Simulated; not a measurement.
# Where Ni_B puts its levels in the gap of BP (F-43m)

Charge states of Ni_B in BP (F-43m), set against the band edges. Model: a cell of 54 host atoms with 1 B taken out and 1 Ni put in.

Program: an electronic-structure code. Level of theory: place-levels on r2SCAN runs: charge-transition levels and formation energies with image-charge correction and potential alignment at the atomic sites; PAW set soft_1. Results are calculated unless marked as measured.

### Step 1. The starting structure

The cell holds 54 atoms: 26 B, 27 P and 1 Ni. Its edges and angles: a = 9.623 Å, b = 9.623 Å, c = 9.623 Å, α = 60.0°, β = 60.0°, γ = 60.0°. It derives from BP (space group F-43m). Nearest the centre at fractional (0.667, 0.333, 0.667): Ni47 at 0.00 Å, P22 at 1.96 Å, P40 at 1.96 Å, P24 at 1.96 Å, P28 at 1.96 Å, B41 at 3.21 Å, B35 at 3.21 Å, B29 at 3.21 Å.

Known beforehand: the electronic dielectric constant, 9.31, and the static one, 9.42, computed on the host (DFPT, PBEsol, on the r2SCAN cell), and a cell off the functional's own equilibrium shifts the ionic part.

The cell's shortest repeat is 9.6 Å.

### Step 2. The runs of each charge state

Levels follow from differences of total energies between charge states, each relaxed by itself.

Each atom starts 0.05 Å or so off its site in a random direction: a symmetric start keeps its symmetry, and would miss off-centre moves and Jahn–Teller distortions. Forces are taken on a 2×2×2 shifted mesh. The cell holds 2 electrons more than the neutral one, with a uniform background that keeps it neutral on the whole. The electron count is odd, so at least one spin is unpaired; this run locks the moment at 1 μB.

The sampling was tested on the host first: at the k-points planned (1x1x1 shifted 0.25 0.25 0.25) its energy lies 0.152 eV an atom from the dense-mesh value, so the final energies take a denser sampling.

One of the inputs; charge, spin and start change from state to state.

qm2_M1.relax/input.yaml reads:

```yaml
crystal:
  lattice:
    - [0.0, 6.80455623, 6.80455623]
    - [6.80455623, 0.0, 6.80455623]
    - [6.80455623, 6.80455623, 0.0]
  atoms:
    - { symbol: B, position: [0.0, 0.0, 0.0] }
    - { symbol: P, position: [0.25, 0.25, 0.25] }
[... 2 atom lines left out ...]
    - { symbol: B, position: [0.0, 0.0, 0.66666667] }
    - { symbol: P, position: [0.25, 0.25, 0.91666667] }
[... 2 atom lines left out ...]
    - { symbol: B, position: [0.0, 0.33333333, 0.33333333] }
    - { symbol: P, position: [0.25, 0.58333333, 0.58333333] }
    - { symbol: B, position: [0.0, 0.33333333, 0.66666667] }
[... 10 atom lines left out ...]
    - { symbol: P, position: [0.58333333, 0.25, 0.58333333] }
[... 1 atom line left out ...]
    - { symbol: P, position: [0.58333333, 0.25, 0.91666667] }
    - { symbol: B, position: [0.33333333, 0.33333333, 0.0] }
    - { symbol: P, position: [0.58333333, 0.58333333, 0.25] }
[... 1 atom line left out ...]
    - { symbol: P, position: [0.58333333, 0.58333333, 0.58333333] }
    - { symbol: B, position: [0.33333333, 0.33333333, 0.66666667] }
[... 5 atom lines left out ...]
    - { symbol: B, position: [0.33333333, 0.66666667, 0.66666667] }
[... 1 atom line left out ...]
    - { symbol: B, position: [0.66666667, 0.0, 0.0] }
[... 2 atom lines left out ...]
    - { symbol: P, position: [0.91666667, 0.25, 0.58333333] }
    - { symbol: B, position: [0.66666667, 0.0, 0.66666667] }
[... 1 atom line left out ...]
    - { symbol: B, position: [0.66666667, 0.33333333, 0.0] }
[... 1 atom line left out ...]
    - { symbol: B, position: [0.66666667, 0.33333333, 0.33333333] }
[... 1 atom line left out ...]
    - { symbol: Ni, position: [0.66666667, 0.33333333, 0.66666667], spin: 1.0 }
[... 3 atom lines left out ...]
    - { symbol: B, position: [0.66666667, 0.66666667, 0.33333333] }
[... 1 atom line left out ...]
    - { symbol: B, position: [0.66666667, 0.66666667, 0.66666667] }
    - { symbol: P, position: [0.91666667, 0.91666667, 0.91666667] }
  host:
    repeats: [3, 3, 3]
    atoms:
      - { symbol: B, position: [0.0, 0.0, 0.0] }
      - { symbol: P, position: [0.75, 0.75, 0.75] }
total_charge: -2
basis:
  ecutwfc: 500
  xc_grid: 2
hamiltonian:
  xc: r2scan
  pseudopotentials: { kind: paw, paw: { folder: soft_1 } }
kpoints:
  mp_grid: { grid: [2, 2, 2], shift: [0.5, 0.5, 0.5] }
magnetization:
  spin_polarized: true
  initial_magnetization: 1
  spin_locking: { lock_magnetization: hard }
scf:
  occupations: { method: fixed }
  max_iter: 100
output:
  forces: true
  charged_corrections:
    epsilon: 9.31
    static_epsilon: 9.42
    defect_position: [0.666667, 0.333333, 0.666667]
relax:
  f_tol: 0.02
  max_steps: 80
  random_displacement: { amplitude: 0.05, seed: 7703 }
checkpoint:
  write: "../qm2_M1.relax.run"
  compress: false
  write_wavefunctions: true
  write_every: 100000
```

The run is started by

```
$ dft run input.yaml --threads 4 --pin off --max-ram 7536MiB --backend cpu --events-out ev --progress --plain --runs-dir out
```

The run of this state that the levels use, under r2SCAN:

qm2_M1.point/input.yaml reads:

```yaml
crystal:
  checkpoint: "../qm2_M1.relax.run"
  host: checkpoint
total_charge: -2
basis:
  ecutwfc: 500
  xc_grid: 2
hamiltonian:
  xc: r2scan
  pseudopotentials: { kind: paw, paw: { folder: soft_1 } }
kpoints:
  mp_grid: { grid: [2, 2, 2], shift: [0.5, 0.5, 0.5] }
magnetization:
  spin_polarized: true
  initial_magnetization: 1
  spin_locking: { lock_magnetization: hard }
scf:
  occupations: { method: fixed }
  max_iter: 100
output:
  forces: true
  eigenvalues: true
  charged_corrections:
    epsilon: 9.31
    static_epsilon: 9.42
    defect_position: [0.666667, 0.333333, 0.666667]
  eigenstates: { localisation: true }
  populations: true
  efg: {}
checkpoint:
  read: "../qm2_M1.relax.run"
  write: "../qm2_M1.point.run"
  compress: false
  write_wavefunctions: false
  write_every: 100000
```

Relaxations under r2SCAN at a 2×2×2 shifted mesh; times on 4 threads of Arm Neoverse V1, shared host:

```
charge  moment (μB)  occupations    outcome  steps  largest displacement against the far atoms (Å)     time
    −2            1        fixed  converged      7                                            0.14  9.5 min
    −1            0        fixed  converged     12                                            0.18  5.7 min
    −1            2        fixed  converged      5                                            0.12  6.4 min
     0            1        fixed  converged     13                                            0.14   16 min
     0            3        fixed  converged      5                                            0.15  6.4 min
    +1            0        fixed  converged      6                                            0.16  3.6 min
    +1            4        fixed  converged     10                                            0.15   10 min
    +1            2        fixed  converged      7                                            0.18    9 min
```

Single points under r2SCAN at a 2×2×2 shifted mesh; times on 4 threads of Arm Neoverse V1, shared host:

| charge | moment (μB) | occupations | outcome | time |
| --- | --- | --- | --- | --- |
| −2 | 1 | fixed | converged | 64 s |
| −1 | 0 | fixed | converged | 43 s |
| −1 | 2 | fixed | converged | 69 s |
| 0 | 1 | fixed | converged | 79 s |
| 0 | 3 | fixed | converged | 67 s |
| +1 | 0 | fixed | converged | 36 s |
| +1 | 4 | fixed | converged | 67 s |
| +1 | 2 | fixed | converged | 70 s |

Distances (Å) from Ni47 to the nearest atoms after relaxation with r2SCAN:

```
charge  moment (μB)      1.      2.      3.      4.      5.      6.
    −2            1  P 2.05  P 2.05  P 2.06  P 2.06  B 3.18  B 3.18
    −1            0  P 2.06  P 2.07  P 2.07  P 2.08  B 3.16  B 3.17
    −1            2  P 2.08  P 2.08  P 2.08  P 2.09  B 3.21  B 3.21
     0            1  P 2.09  P 2.09  P 2.10  P 2.10  B 3.20  B 3.21
     0            3  P 2.10  P 2.11  P 2.11  P 2.11  B 3.22  B 3.22
    +1            0  P 2.11  P 2.11  P 2.11  P 2.12  B 3.19  B 3.19
    +1            4  P 2.11  P 2.11  P 2.11  P 2.11  B 3.22  B 3.22
    +1            2  P 2.11  P 2.12  P 2.12  P 2.13  B 3.20  B 3.21
```

### Step 3. Levels against the band edges, r2SCAN

A charged cell interacts with its images and the background, and its potential has another zero than the host's. place-levels removes the first by a point-charge model, screened by the static dielectric constant since the ions have relaxed around the charge, and the second by comparing potentials at atoms far from the defect.

The host is a run of the defect-free crystal in the same cutoffs, grids and k-points, so that basis and sampling errors cancel in part in the differences. The host is run in a cell of 2 atoms on a matching mesh. Its band edges are searched through the zone by a band path, so the gap is smaller than, or equal to, that on the mesh. Chemical potentials are energies per atom of B (alpha-rhombohedral (B12)) and Ni (fcc), run with the same functional and cutoff.

levels.point.yaml reads:

```yaml
host:
  run: host.point.run
states: [qm2_M1.point.run, qm1.point.run, qm1_M2.point.run, q0_M1.point.run, q0_M3.point.run, qp1.point.run, qp1_M4.point.run, qp1_M2.point.run]
geometry_from:
  qm2_M1.point.run: qm2_M1.relax.run
  qm1.point.run: qm1.relax.run
  qm1_M2.point.run: qm1_M2.relax.run
  q0_M1.point.run: q0_M1.relax.run
  q0_M3.point.run: q0_M3.relax.run
  qp1.point.run: qp1.relax.run
  qp1_M4.point.run: qp1_M4.relax.run
  qp1_M2.point.run: qp1_M2.relax.run
  host.point.run: host.relax.run
chemical_potentials:
  B:
    energy: -156.554104
    dataset: <sha256 of the dataset>
  Ni:
    energy: -5845.291662
    dataset: "<sha256 of the dataset>"
epsilon: 9.31
static_epsilon: 9.42
vertical:
  - { from: qm2_M1.point.run, to: qm2_M1.point_neutral.run }
  - { from: qm1.point.run, to: qm1.point_neutral.run }
  - { from: qm1_M2.point.run, to: qm1_M2.point_neutral.run }
  - { from: qp1.point.run, to: qp1.point_neutral.run }
  - { from: qp1_M4.point.run, to: qp1_M4.point_neutral.run }
  - { from: qp1_M2.point.run, to: qp1_M2.point_neutral.run }
```

The run is started by

```
$ dft place-levels levels.point.yaml -- --threads 4 --pin off --max-ram 7536MiB
```

Numbers of over 12 decimals in the logs are rounded to 6 here.

Output:

```text
[... repeated set-up lines and file paths are left out, and long positions are rounded to six places ...]
(+1/0) 0.309 eV above the valence edge, 1.099 eV under the conduction edge
(0/-1) 0.927 eV above the valence edge, 0.481 eV under the conduction edge
(-1/-2) 1.423 eV above the valence edge (+1.805 eV without the band-filling correction), in the conduction band
formation energy of charge +1: +2.331 eV with the Fermi level at the valence edge
formation energy of charge 0: +2.640 eV with the Fermi level at the valence edge
formation energy of charge -1: +3.566 eV with the Fermi level at the valence edge
formation energy of charge -2: +4.989 eV with the Fermi level at the valence edge
vertical -2 to 0: no energy, since no alignment is typed
  the change from vertical[0].from (qm2_M1.point.run) to vertical[0].to (qm2_M1.point_neutral.run): by its potential at epsilon 9.31 it stands at 0.633 0.300 0.632, with an rms radius of about 2.1 Å (1.2 1.3 1.2 Å across the planes of the cell's vectors); [...]
vertical -1 to 0: no energy, since no alignment is typed
  the change from vertical[1].from (qm1.point.run) to vertical[1].to (qm1.point_neutral.run): by its potential at epsilon 9.31 it stands at 0.629 0.296 0.633, with an rms radius of about 1.8 Å (1.0 0.9 1.2 Å across the planes of the cell's vectors); [...]
vertical -1 to 0: no energy, since no alignment is typed
  the change from vertical[2].from (qm1_M2.point.run) to vertical[2].to (qm1_M2.point_neutral.run): by its potential at epsilon 9.31 it stands at 0.630 0.291 0.625, with an rms radius of about 2.6 Å (1.6 1.4 1.4 Å across the planes of the cell's vectors); [...]
vertical +1 to 0: no energy, since no alignment is typed
[...]
of states[7] (qp1_M2.point.run): its alignment with the host at atomic sites is doubtful: the mean over the far sites moves by -0.1059 eV from their farther parts to their nearer, more than 0.05 eV. [...]
  of states[6] (qp1_M4.point.run): it parts from the run at its places by a charge that spreads by about 2.6 Å along one vector (1.4 Å or more is wide), by its potential at epsilon 9.31, taken for that of held ions (one typed too small widens it), where the [...]
  of states[4] (q0_M3.point.run): stability_check_not_made
  of states[1] (qm1.point.run): its alignment with the host at atomic sites is doubtful: the mean over the far sites moves by +0.1269 eV from their farther parts to their nearer, more than 0.05 eV. [...]
  of vertical[0].from (qm2_M1.point.run): band_overlap_at_count; stability_check_not_made; of the run under geometry_from: band_overlap_at_count; [...]
  of vertical[0].to (qm2_M1.point_neutral.run): band_overlap_at_count; stability_check_not_made
  of vertical[1].from (qm1.point.run): band_overlap_at_count; of the run under geometry_from: band_overlap_at_count
  of vertical[1].to (qm1.point_neutral.run): band_overlap_at_count; stability_check_not_made
  of vertical[2].from (qm1_M2.point.run): stability_check_not_made; [...]
  of vertical[2].to (qm1_M2.point_neutral.run): band_overlap_at_count; stability_check_not_made
  of vertical[3].to (qp1.point_neutral.run): band_overlap_at_count; stability_check_not_made
  of vertical[4].from (qp1_M4.point.run): its moments are held at its close (magnetization.spin_locking), by a field of 0.480 eV a Bohr magneton, and its energy and levels are of the state that this holds: a run that lets them go can end lower; [...]
  of vertical[4].to (qp1_M4.point_neutral.run): band_overlap_at_count; stability_check_not_made
  of vertical[5].from (qp1_M2.point.run): its moments are held at its close (magnetization.spin_locking), by a field of 0.044 eV a Bohr magneton, and its energy and levels are of the state that this holds: a run that lets them go can end lower; [...]
  of vertical[5].to (qp1_M2.point_neutral.run): band_overlap_at_count; stability_check_not_made
```

It took 0.97 s on 4 threads of Arm Neoverse V1, shared host.

Levels between the charges placed, in eV above the valence top:

|  | gap (eV) | (+1/0) | (0/−1) | (−1/−2) |
| --- | --- | --- | --- | --- |
| r2SCAN | 1.41 | 0.31 | 0.93 | 1.42 |

Corrections by state:

| charge | moment (μB) | image terms and alignment (eV) | band filling (eV) | ε used | over the lowest of its charge, as the program ranks them, band filling apart (eV) |
| --- | --- | --- | --- | --- | --- |
| +1 | 0.0 | 0.332 | - | 9.42 | 0.000 |
| 0 | 1.0 | 0.000 | - | - | 0.000 |
| −1 | 2.0 | 0.059 | - | 9.42 | 0.000 |
| −2 | 1.0 | 0.560 | -0.382 | 9.42 | 0.000 |
| +1 | 2.0 | 0.344 | - | 9.42 | 0.320 |
| +1 | 4.0 | 0.301 | - | 9.42 | 1.281 |
| 0 | 3.0 | 0.000 | - | - | 0.204 |
| −1 | 0.0 | 0.067 | - | 9.42 | 0.115 |

The charged structures listed were also run neutral, and place-levels reads from each pair, by the potential or the spins, how wide the charge is by which they differ; that can be the carrier of either run.

| charge | rms radius (Å) | spread where it is widest against the cell (Å) | wide from (Å) | reading |
| --- | --- | --- | --- | --- |
| +1 | 2.1 | 1.29 | 1.36 | narrow |
| −1 | 2.6 | 1.63 | 1.36 | wide |
| −2 | 2.1 | 1.26 | 1.36 | narrow |

The neutral runs of these pairs need not share the spin of the lowest neutral state, and very wide values only mean spread over the cell.

From the program's caveats on the states, each cut to its opening words:

- charge +1: its alignment with the host at atomic sites is doubtful: the mean over the far sites moves by -0.1253 eV from their farther parts to their nearer, more than [...]
- charge 0 (1 μB), −2 (1 μB), +1 (2 μB), +1 (4 μB), −1: filled levels lie above empty ones at the fixed electron count
- charge 0 (1 μB), −1 (2 μB), −2 (1 μB), +1 (2 μB), +1 (4 μB), 0 (3 μB): flagged: stability check not made
- charge −1 (2 μB): it parts from the run at its places by a charge that spreads by about 1.6 Å along one vector (1.4 Å or more is wide), by its potential at epsilon 9.31, taken [...]
- charge −1 (2 μB): its alignment with the host at atomic sites is doubtful: the mean over the far sites moves by +0.1324 eV from their farther parts to their nearer, more than [...]
- charge −2 (1 μB): it parts from the run that its charge is read beside by 2 carriers, of which the mean alone is read, by its potential at epsilon 9.31, taken for that of held [...]
- charge −2 (1 μB): a band-filling correction moves a carrier to the host's band edge, which changes its energy by -0.382 eV
- charge −2 (1 μB): its alignment with the host at atomic sites is doubtful: the mean over the far sites moves by +0.2398 eV from their farther parts to their nearer, more than [...]
- charge +1 (2 μB): its alignment with the host at atomic sites is doubtful: the mean over the far sites moves by -0.1059 eV from their farther parts to their nearer, more than [...]
- charge +1 (2 μB): its moments are held at its close (magnetization.spin_locking), by a field of 0.044 eV a Bohr magneton, and its energy and levels are of the state that this [...]
- charge +1 (4 μB): it parts from the run at its places by a charge that spreads by about 2.6 Å along one vector (1.4 Å or more is wide), by its potential at epsilon 9.31, taken [...]
- charge +1 (4 μB): its alignment with the host at atomic sites is doubtful: the mean over the far sites moves by +0.0886 eV from their farther parts to their nearer, more than [...]
- charge +1 (4 μB): its moments are held at its close (magnetization.spin_locking), by a field of 0.480 eV a Bohr magneton, and its energy and levels are of the state that this [...]
- charge −1: its alignment with the host at atomic sites is doubtful: the mean over the far sites moves by +0.1269 eV from their farther parts to their nearer, more than [...]

Chemical potentials of the elements' reference phases, run alike. Formation energy by charge state (elemental references; gap 1.41 eV):

```
charge  at valence top (eV)  at conduction bottom (eV)  correction included (eV)
    +1                 2.33                       3.74                      0.33
     0                 2.64                       2.64                      0.00
    −1                 3.57                       2.16                      0.06
    −2                 4.99                       2.17                      0.18
```

Fermi level (eV), lowest formation energy (eV) and a bar from the least value:
```
     0.00       2.33 ###########
     0.13       2.46 ###################
     0.26       2.59 ###########################
     0.38       2.64 ##############################
     0.51       2.64 ##############################
     0.64       2.64 ##############################
     0.77       2.64 ##############################
     0.90       2.64 ##############################
     1.02       2.54 ########################
     1.15       2.41 ################
     1.28       2.29 ########
     1.41       2.16
```

### Step 4. Results

```yaml
gap_of_the_host: 1.41 eV (r2SCAN)
level_plus_1_over_0: 0.31 eV above the valence top
level_0_minus_1: 0.93 eV above the valence top
level_minus_1_minus_2: 1.42 eV above the valence top, past the conduction bottom (1.81 eV above the valence top without the band-filling term)
lowest_of_the_charges_placed_just_above_the_valence_top_0p02_ev: +1
lowest_of_the_charges_placed_just_below_the_conduction_bottom_0p02_ev: −1
lowest_formation_energy_at_mid_gap_of_the_charges_run_elemental_references: 2.64 eV
```

**Reading.** Of the charges placed (−2, −1, 0 and +1), the lowest changes at 0.31 eV (+1/0) and 0.93 eV (0/−1) above the valence top, in a gap of 1.41 eV. (+1/0) lies nearer to a band edge than the share of the finite-size correction in it (0.33 eV), and that correction holds for a localised charge alone. Charges above +1 were not placed, so these runs say nothing of levels that involve them. States placed: +1 at 0 μB, 2 μB and 4 μB; 0 at 1 μB and 3 μB; −1 at 2 μB and 0 μB; −2 at 1 μB. Other spin states or structures, where not listed, weren't placed. The program finds carriers beyond a band edge of the host and adds a band-filling term at charge −2 (-0.38 eV); steps to such a charge show no bound level, and a defect level inside a band would be read the same way. Ni is taken at its element; compounds, which aren't counted here, bound the chemical potentials and would shift these formation energies. The program doubts the alignment of potentials for at least one state, a sign that the cell is small. Keep in mind: r2SCAN makes the gap too small and tends to spread out bound carriers.

[Logs are printed without paths, hosts, clocks, repeated set-up lines and the standing remarks that a program may print on its own settings, such as how far it seeks lower states.]

[Hosts, paths, dates, database ids (printed as entryN), source tags and the programs' standing remarks are cut or masked in the printed files.]

[Where a table of states has a column of steps, it counts the stored structures, which are thinned; the runs took as many ionic steps or more.]

[A defect's name tells the site on which it was built; relaxed atoms can leave that site.]

[For some hosts the program warned that the k-mesh of the response run may be too coarse for force constants and the static dielectric constant; such warnings are not shown here.]
